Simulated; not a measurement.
# Angle-resolved view of monolayer H-MoSe2, part 3 of 3

Wanted: the bands by layer, the work function or ionisation potential, and valence spectra of monolayer H-MoSe2.

From the literature, measured:
- Band energy, valence band maximum at K minus that at Gamma: 0.44 eV (micro-ARPES; exfoliated monolayer, graphene cap, graphite support; 110 K; Monolayer on graphite with graphene cap; analyzer energy resolution about 50 meV). “Determination of band offsets, hybridization, and exciton binding in 2D semiconductor heterostructures”, 2017, pmc:5298850.
- Spin–orbit splitting, valence band splitting at K: 180 meV (ARPES (earlier work); monolayer MoSe2; rounded literature value quoted for comparison). Quoted in “Electronic Structure, Surface Doping, and Optical Response in Epitaxial WSe2 Thin Films”, 2016, arxiv:1603.06308.
- Band energy, top valence band (band 1) at Gamma, depth below VBM at K: 0.39 eV (ARPES, 70 eV photons; ~0.8 ML film on bilayer graphene/SiC; ARPES from earlier work by some of the same group; 40 K; ARPES value from a different measurement than the STS data; monolayer on substrate). Quoted in “Observation of giant bandgap renormalization and excitonic effects in a monolayer transition metal dichalcogenide semiconductor”, 2014, arxiv:1404.2331.

DFT, PBEsol, plane-wave PAW, default files, scalar-relativistic (the session's first sound run).

So far, gap on the k-mesh (eV): step 2 (relaxing the atoms) 1.50; step 3 (bands by layer) 1.50.

### 4. With spin–orbit coupling

This step: DFT, PBEsol, plane-wave PAW, default files, with spin-orbit coupling.

Spin–orbit coupling splits and shifts levels of heavy atoms, so the bands are solved again with spinors.

Contents of input.yaml:

```yaml
crystal:
  lattice:
    - [3.2920018926, -3.0e-10, 0.0]
    - [-1.6460009461, 2.8509572685, 0.0]
    - [0.0, 0.0, 18.2255359994]
  atoms:
    - { symbol: Se, position: [0.0, 0.0, 0.5905236134] }
    - { symbol: Mo, position: [0.3333333333, 0.6666666667, 0.4999386047] }
    - { symbol: Se, position: [0.0, 0.0, 0.4093604479] }
kpoints:
  mp_grid: { grid: [12, 12, 1] }
  band_path:
    path:
      - [0.3333333333333, 0.3333333333333, 0.0]
      - [0.0, 0.0, 0.0]
      - [0.5, 0.0, 0.0]
      - [0.3333333333333, 0.3333333333333, 0.0]
    npoints: 20
scf:
  occupations: { method: fermi_dirac, width: 0.02 }
  n_extra_bands: 16
hamiltonian:
  xc: pbesol
  pseudopotentials: { kind: paw_fr }
output:
  forces: true
  write_potential: true
  volumetric_format: []
  fatbands: true
magnetization:
  noncollinear: true
  spin_orbit: true
```

The run is started by

```sh
$ dft run input.yaml --threads 4 --pin off --max-ram 10240MiB --backend cpu --events-out ev --progress --plain --runs-dir out
```

Numbers of over 12 decimals in the logs are rounded to 6 here.

Log:

```text
[...]
non-collinear run that drives no moment, with spin-orbit: no starting moment large enough to seed its density (crystal.atoms[].spin), no starting occupations that ask for one, no magnetisation constraint and no magnetic field, so the semilocal B_xc is pinned to zero
Crystal: 3 atoms, lattice volume = 171.053 Å³
Basis set: ecut = 420 eV, 3397 PW (Γ), exchange–correlation on 48×48×250 points (8 copies of the dense FFT grid, shifted against one another)
Bands: 62, of which v1, the nominal top of the filled ones, is band 46 counted from 1 (45 counted from 0)
Symmetry: 12 space group operations + 12 with time reversal
[...]
k-points: 19 of 144 (time reversal used)
Projection manifold: j_resolved (fully-relativistic pseudo-atomic orbitals)
[...]
SCF iter   1: F=—  HF=-15750.521689 eV  |F-HF|=—  |Δ(HF+E_count)|=         —  Δρ=4.23e-2  dr2=4.38e0  dr2_m=0.00e0 (ungated)  ethr=3.10e-3  |M|=0.00e0 ∫|m|=0.00e0 μB  |m|>n=0.0e0 m-floor=0.0e0 τ_xc=0.0e0  β_m=0.30  ⟨swp⟩=11.2  Hψ=6696  notcnv=0  defer=37
[...]
SCF iter   8: F=-15749.450549 eV  HF=-15749.450549 eV  |F-HF|=4.47e-8  |Δ(HF+E_count)|=   2.66e-7  Δρ=6.27e-6  dr2=7.80e-8  dr2_m=0.00e0 (ungated)  ethr=2.17e-10  |M|=0.00e0 ∫|m|=0.00e0 μB  |m|>n=0.0e0 m-floor=0.0e0 τ_xc=0.0e0  ⟨swp⟩=22.5  Hψ=10367  notcnv=0
SCF 1 converged in 8 iterations: F = -15749.450549 eV  dr2 = 7.80e-8
[...]
SCF converged after 8 iterations
Magnetization: |M| = 0.0000 μB,  M = (+0.0000, +0.0000, +0.0000) μB
Absolute magnetization: 0.0000 μB (∫|m|)
  site 0: m = (+0.0000, +0.0000, +0.0000) μB, |m| = 0.0000 μB  (R = 1.04 Å)
  site 1: m = (+0.0000, +0.0000, +0.0000) μB, |m| = 0.0000 μB  (R = 1.04 Å)
  site 2: m = (+0.0000, +0.0000, +0.0000) μB, |m| = 0.0000 μB  (R = 1.04 Å)
Free energy (F): -15749.450549 eV
[...]
Internal energy: -15749.450549 eV  (E = F + TS)
E sigma→0 (E₀):  -15749.450549 eV
Fermi energy:    1.522632 eV
[...]
--- Forces (eV/Å), atoms counted from 1 ---
  atom   1  Se    -0.00000000     0.00000000     0.06180099
  atom   2  Mo    -0.00000000     0.00000000     0.00000000
  atom   3  Se    -0.00000000     0.00000000    -0.06180099
  max |Σ_I F_I| component: 1.73e-17 eV/Å
--- Band table (eV; the first three rows and the last of 19) ---
  k-point 0: bands = [... 42 lower, -0.3491, -0.3491, 0.5059, 0.5059, 3.5356, 3.5356, 3.8053, 3.8053, ... 12 higher]
  k-point 1: bands = [... 42 lower, -0.2503, -0.2503, 0.4745, 0.4745, 3.3618, 3.3618, 3.4971, 3.4971, ... 12 higher]
  k-point 2: bands = [... 42 lower, -0.2554, -0.2554, 0.3037, 0.3037, 2.8812, 2.8812, 3.1158, 3.1158, ... 12 higher]
  k-point 18: bands = [... 42 lower, -1.3786, -1.3522, 0.6432, 0.8293, 2.2218, 2.2434, 3.3785, 3.3904, ... 12 higher]
```

The job ended after 52 s (4 threads of Arm Neoverse V2, shared host; peak memory 1.2 GiB).

This step gave:

| Quantity | Value |
| --- | --- |
| free energy | -15749.4505 eV |
| Fermi energy | 1.523 eV |
| gap on the k-mesh | 1.392 eV |
| gap on the path | 1.392 eV |
| least direct gap on the path | 1.392 eV |
| valence top on path | 0 eV |
| ionisation potential, upper face | 5.297 eV |
| upper vacuum level less the lowest empty level (Kohn–Sham affinity) | 3.904 eV |
| ionisation potential, lower face | 5.297 eV |

The electronic bands at the labelled points (eV, zero at the valence-band maximum; v1 is the highest filled band, c1 the lowest empty one):

```tsv
point	v4	v3	v2	v1	c1	c2	c3	c4
K	-2.21	-2.18	-0.19	0.00	1.39	1.41	2.55	2.56
halfway	-1.17	-0.99	-0.85	-0.77	1.59	1.59	2.16	2.18
Γ	-1.18	-1.18	-0.32	-0.32	2.71	2.71	2.98	2.98
halfway	-1.36	-1.36	-0.88	-0.88	1.80	1.80	2.23	2.23
M	-0.83	-0.83	-0.71	-0.71	1.85	1.85	2.29	2.29
halfway	-1.96	-1.94	-0.42	-0.28	1.77	1.80	2.51	2.64
K	-2.21	-2.18	-0.19	0.00	1.39	1.41	2.55	2.56
```

Side by side:

```tsv
quantity	this run	base run	difference
ionisation potential, upper face (eV)	5.2966	5.3964	-0.0998
upper vacuum level less the lowest empty level (Kohn–Sham affinity) (eV)	3.9042	3.896	0.00820
gap on the k-mesh (eV)	1.3924	1.5004	-0.108
```

The two runs differ clearly in the gap on the k-mesh: 1.39 eV against 1.50 eV.

### 5. Outcome

| Quantity | Value |
| --- | --- |
| ionisation potential | 5.40 eV |
| electron affinity (Kohn–Sham) | 3.90 eV |

The valence top of monolayer H-MoSe2 lies 5.40 eV below the vacuum and the lowest empty level 3.90 eV without spin–orbit coupling (5.30 and 3.90 eV with it). The gap on the path is direct at K; with spin–orbit coupling it is direct at K, 1.39 eV. At 21.2 eV the valence spectrum has its highest listed peaks within 10.8 eV at 0.8 eV (Se 4p), 1.6 eV (Se 4p), 3.0 eV (Se 4p) and 4.8 eV (Se 4p). At 1486.7 eV the valence spectrum has its highest listed peaks within 13 eV at 0.8 eV (Se 4p), 1.6 eV (Se 4p), 3.0 eV (Se 4p), 4.8 eV (Se 4p) and 12.5 eV (Se 4s). The shell named is the one with most of the intensity, cross sections included, not always the one with most states there. In the main run, from 1486.7 eV towards hard X-rays the Se 4s share grows by 30 points, as its cross section falls more slowly with photon energy than those of the shells it gains on. With spin-orbit coupling on, the ionisation potential moves from 5.40 to 5.30 eV. Against experiment, the valence top at K less that at Γ, with spin–orbit coupling, is 0.32 eV here and 0.44 eV measured (“Determination of band offsets, hybridization, and exciton binding in 2D semiconductor heterostructures”, 2017, pmc:5298850), 0.12 eV lower in the calculation. Against experiment, the spin–orbit splitting of the valence top at K is 0.19 eV here and 0.18 eV measured (quoted in “Electronic Structure, Surface Doping, and Optical Response in Epitaxial WSe2 Thin Films”, 2016, arxiv:1603.06308), alike to 0.05 eV. The in-plane lattice is the parent's, not this functional's own, and band edges are sensitive to such strain. The affinity uses the Kohn–Sham gap, which is too small, so the true affinity is lower and the true ionisation potential usually higher.

[Logs are printed without paths, hosts, clocks, repeated set-up lines and the standing remarks that a program may print on its own settings, such as how far it seeks lower states.]

[Hosts, paths, dates, database ids (printed as entryN), source tags and the programs' standing remarks are cut or masked in the printed files.]

[Maps of the electrostatic potential energy from the program leave out the sawtooth potential of an applied field or a dipole correction, so their vacuum need not be flat; work functions include it.]
